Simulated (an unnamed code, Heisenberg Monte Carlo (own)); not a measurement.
**BaMn2As2: the spin model worked by hand**

Task: from a short table of exchange couplings for BaMn2As2, derive the molecular field and what follows from it.

Main program and level: unnamed code; PBE; plane-wave spin-polarised DFT, collinear, PAW, exchange couplings from one run's states; PAW set soft_1.

The experiments to compare with:

For BaMn2As2, tetragonal ThCr2Si2-type (solid-state synthesised polycrystal), “Nature of the Magnetic Order in BaMn2As2” (2009, arxiv:0907.4094) gives, by neutron powder diffraction, power-law fit of ordered moment: ordering temperature (Neel temperature) 625 ± 1 K [from a power-law fit to the ordered moment versus temperature].

In doubt: couplings from runs with rigid moments are approximate, which bears on exchange couplings and what follows from them.

## 1. The structure

It takes space group I4/mmm (No. 139, tetragonal). The conventional cell has a = 4.264 Å, b = 4.264 Å, c = 13.381 Å, α = 90.00°, β = 90.00°, γ = 90.00°. Ba has 8 As at 3.54 Å nearest. Nearest to Mn lie 4 As at 2.61 Å. Nearest to As lie 4 Mn at 2.61 Å and 4 Ba at 3.54 Å. Farther neighbours are not listed.

## 2. The couplings

input.yaml reads:

```yaml
crystal:
  lattice:
    - [-2.1318397545, 2.1318397545, 6.6904855244]
    - [2.1318397545, -2.1318397545, 6.6904855244]
    - [2.1318397545, 2.1318397545, -6.6904855244]
  atoms:
    - { symbol: Ba, position: [0.0, 0.0, 0.0] }
    - { symbol: Mn, position: [0.75, 0.25, 0.5], spin: 3.7 }
    - { symbol: Mn, position: [0.25, 0.75, 0.5], spin: -3.7 }
    - { symbol: As, position: [0.63807672, 0.63807672, 0.0] }
    - { symbol: As, position: [0.36192328, 0.36192328, 0.0] }
magnetization:
  spin_polarized: true
kpoints:
  mp_grid: { grid: [10, 10, 10] }
  band_path:
    path:
      - [0.0, 0.0, 0.0]
      - [0.0, 0.0, 0.5]
      - [0.25, 0.25, 0.25]
      - [0.0, 0.5, 0.0]
      - [0.0, 0.0, 0.0]
      - [0.5, 0.5, -0.5]
      - [0.2753824682, 0.7246175318, -0.2753824682]
    npoints: 11
hamiltonian:
  xc: pbe
  pseudopotentials: { kind: paw, paw: { folder: soft_1 } }
scf:
  occupations: { method: fermi_dirac, width: 0.05 }
  lower_state_search: "off"
output:
  write_bands: true
  eigenstates:
    nscf_kmesh: { grid: [12, 12, 12] }
    top_band: c70
    exchange_couplings: { magnetic: [{ species: Mn }] }
checkpoint:
  read: ground.run
```

Started as:

```
$ dft run input.yaml --threads 4 --pin off --max-ram 8192MiB --backend cpu --events-out ev --progress --plain --runs-dir out
```

Numbers of over 12 decimals in the logs are rounded to 6 here.

Output:

```text
[...]
k-point 0 ↑: bands = [... 31 lower, 7.9386, 9.7584, 9.7584, 10.0122, 10.6211, 10.6749, 11.3806, 11.6060, ... 8 higher]
  k-point 1 ↑: bands = [... 31 lower, 7.9477, 9.3818, 9.3889, 9.9853, 10.7512, 10.8717, 11.3723, 11.7850, ... 8 higher]
  k-point 2 ↑: bands = [... 31 lower, 7.8817, 8.8503, 8.9474, 9.8856, 10.6988, 11.0618, 11.3893, 11.6005, ... 8 higher]
  k-point 101 ↓: bands = [... 31 lower, 8.1467, 8.7441, 9.7952, 9.7952, 10.3680, 10.4041, 11.3845, 11.7074, ... 8 higher]
[key lines of the parts left out:]
SCF converged after 3 iterations
Magnetization: 0.0000 μB (35.0000 up, 35.0000 down)
Free energy (F): -23462.832872 eV
Fermi energy:    10.146461 eV
```

Elapsed: 1.9 min, on 4 threads of Intel Xeon 6975P-C (Granite Rapids), shared host; peak memory 2.5 GiB.

No rotation is typed; constrained moments failed or did not fit here, and the run fell back to rigid ones.

This run about the antiferromagnetic state, at rigid moments, gave the couplings below. The convention is E = −Σ J_ij e_i·e_j over ordered pairs of unit vectors, so every pair counts twice and J > 0 favours parallel moments. The Mn atoms that carry the moments see the same couplings, so one of them stands for all; s is +1 for neighbours whose moment is parallel in this state and −1 for opposed ones.

| distance (Å) | neighbours z | s | J (meV) |
| --- | --- | --- | --- |
| 3.01 | 4 | -1 | -51.6 |
| 4.26 | 4 | +1 | -17.1 |
| 6.03 | 4 | +1 | 0.774 |
| 6.69 | 2 | -1 | -5.53 |
| 6.74 | 8 | -1 | 0.504 |
| 7.34 | 8 | +1 | -0.802 |
| 7.93 | 4 | -1 | -0.00264 |
| 7.93 | 4 | -1 | -1.27 |

Shells beyond 7.93 Å are left out: from this cut on the running sum stays, over the next shells, within 2.5 % of the sum out to 11.3 Å, so closeness to the program's value is partly built in; the exercise shows the formula.

## 3. Mean-field temperature

In mean field each spin sees h = 2 J₀ m along its own direction, with J₀ = Σ z s J (the 2 comes from counting each pair twice). For classical unit spins m = coth x − 1/x with x = h/k_BT, which is x/3 for small x, so order sets in at k_BT = 2 J₀/3.

| distance (Å) | z × s × J | term (meV) | running J₀ (meV) | 2 J₀/3k_B (K) |
| --- | --- | --- | --- | --- |
| 3.01 | 4 × (-1) × (-51.6) | 206 | 206 | 1597 |
| 4.26 | 4 × (+1) × (-17.1) | -68.4 | 138 | 1068 |
| 6.03 | 4 × (+1) × (0.774) | 3.10 | 141 | 1092 |
| 6.69 | 2 × (-1) × (-5.53) | 11.1 | 152 | 1177 |
| 6.74 | 8 × (-1) × (0.504) | -4.03 | 148 | 1146 |
| 7.34 | 8 × (+1) × (-0.802) | -6.42 | 142 | 1096 |
| 7.93 | 4 × (-1) × (-0.00264) | 0.0106 | 142 | 1096 |
| 7.93 | 4 × (-1) × (-1.27) | 5.08 | 147 | 1136 |

With k_B = 0.08617 meV/K: T = 2 × 146.8 / (3 × 0.08617) = 1136 K. The program, summing all shells, gives 1131 K.

## 4. Energies of other orders

The energy of a collinear order is −Σ z s J a spin, with the signs s of that order. Summed by program over every pair out to 11.3 Å, against the free energies of self-consistent runs at a smearing of 0.05 eV (meV a magnetic atom, above «antiferro +−»; q in fractions of the reciprocal vectors of the smallest cell):

| typed order | from the couplings | self-consistent | largest moment (μB) |
| --- | --- | --- | --- |
| antiferro q=(0,0,1/2) +−+− | 77.9 | 129 | 3.71 |
| antiferro q=(0,1/2,0) +−+− | 153 | 181 | 3.71 |
| ferro ++ | 435 | 386 | 3.62 |

## 5. Results

```json
{
  "J₀ from the table": "147 meV",
  "mean-field temperature by hand": "1136 K",
  "mean-field temperature of the program": "1131 K"
}
```

**Reading.** The table gives J₀ = 147 meV and a mean-field temperature of 1136 K, 0.42 % from the program's value. Summed by distance, the neighbours at 3.01 Å support the order most, with 206 meV. The negative terms, 3 of 8, work against the order and lower J₀ by 78.8 meV together. The couplings miss the energies of the other orders by up to 40 %; leaving out the last 1 Å of pairs moves the sums by up to 0.848 meV. Fluctuations lower the estimate: 421 K by Tyablikov, 524 K by Monte Carlo (own code), smoothed heat-capacity peak and 563 K by its susceptibility peak, against 1131 K in mean field.

What this leaves open: The temperatures are classical; quantum spins would order higher, so which level comes nearest to experiment can rest on a cancellation. On simple test lattices, Monte Carlo cells of this size put the heat-capacity peak about 5 % under the transition. This exercise is set only for crystals whose listed pairs give the program's mean-field value within 4 %, so that agreement is no test of the method. Temperatures are for classical spins of fixed length. Couplings at rigid moments can miss size and sign. The cell is a computed entry of a database, at its computed volume; whether it is the phase that this substance takes at low temperature was not checked, so the results belong to this structure alone. The program's own search for lower states was off in the run that this rests on.

Comparison with the measured values:

| quantity | measured | mean field, by hand | Tyablikov | Monte Carlo (own code), smoothed heat-capacity peak | its susceptibility peak |
| --- | --- | --- | --- | --- | --- |
| ordering temperature (K) | 625 | 1136 (+81.7 %) | 421 (-32.7 %) | 524 (-16.2 %) | 563 (-10.0 %) |

Measured values from arxiv:0907.4094 (2009).

Verdict: For the ordering temperature, of the levels listed nearest comes its susceptibility peak (-10.0 %) and farthest mean field, by hand (+81.7 %). No cell relaxation is part of this session.

[Logs and program files are shortened in this print: banners, set-up blocks, solver, clock and traceback lines can be left out without a mark of their own.]

[Logs are printed without paths, hosts, clocks, repeated set-up lines and the standing remarks that a program may print on its own settings, such as how far it seeks lower states.]

[Hosts, paths, dates, database ids (printed as entryN), source tags and the programs' standing remarks are cut or masked in the printed files.]

[Where a cell is said to come from a database of computed structures, the database is the Materials Project.]
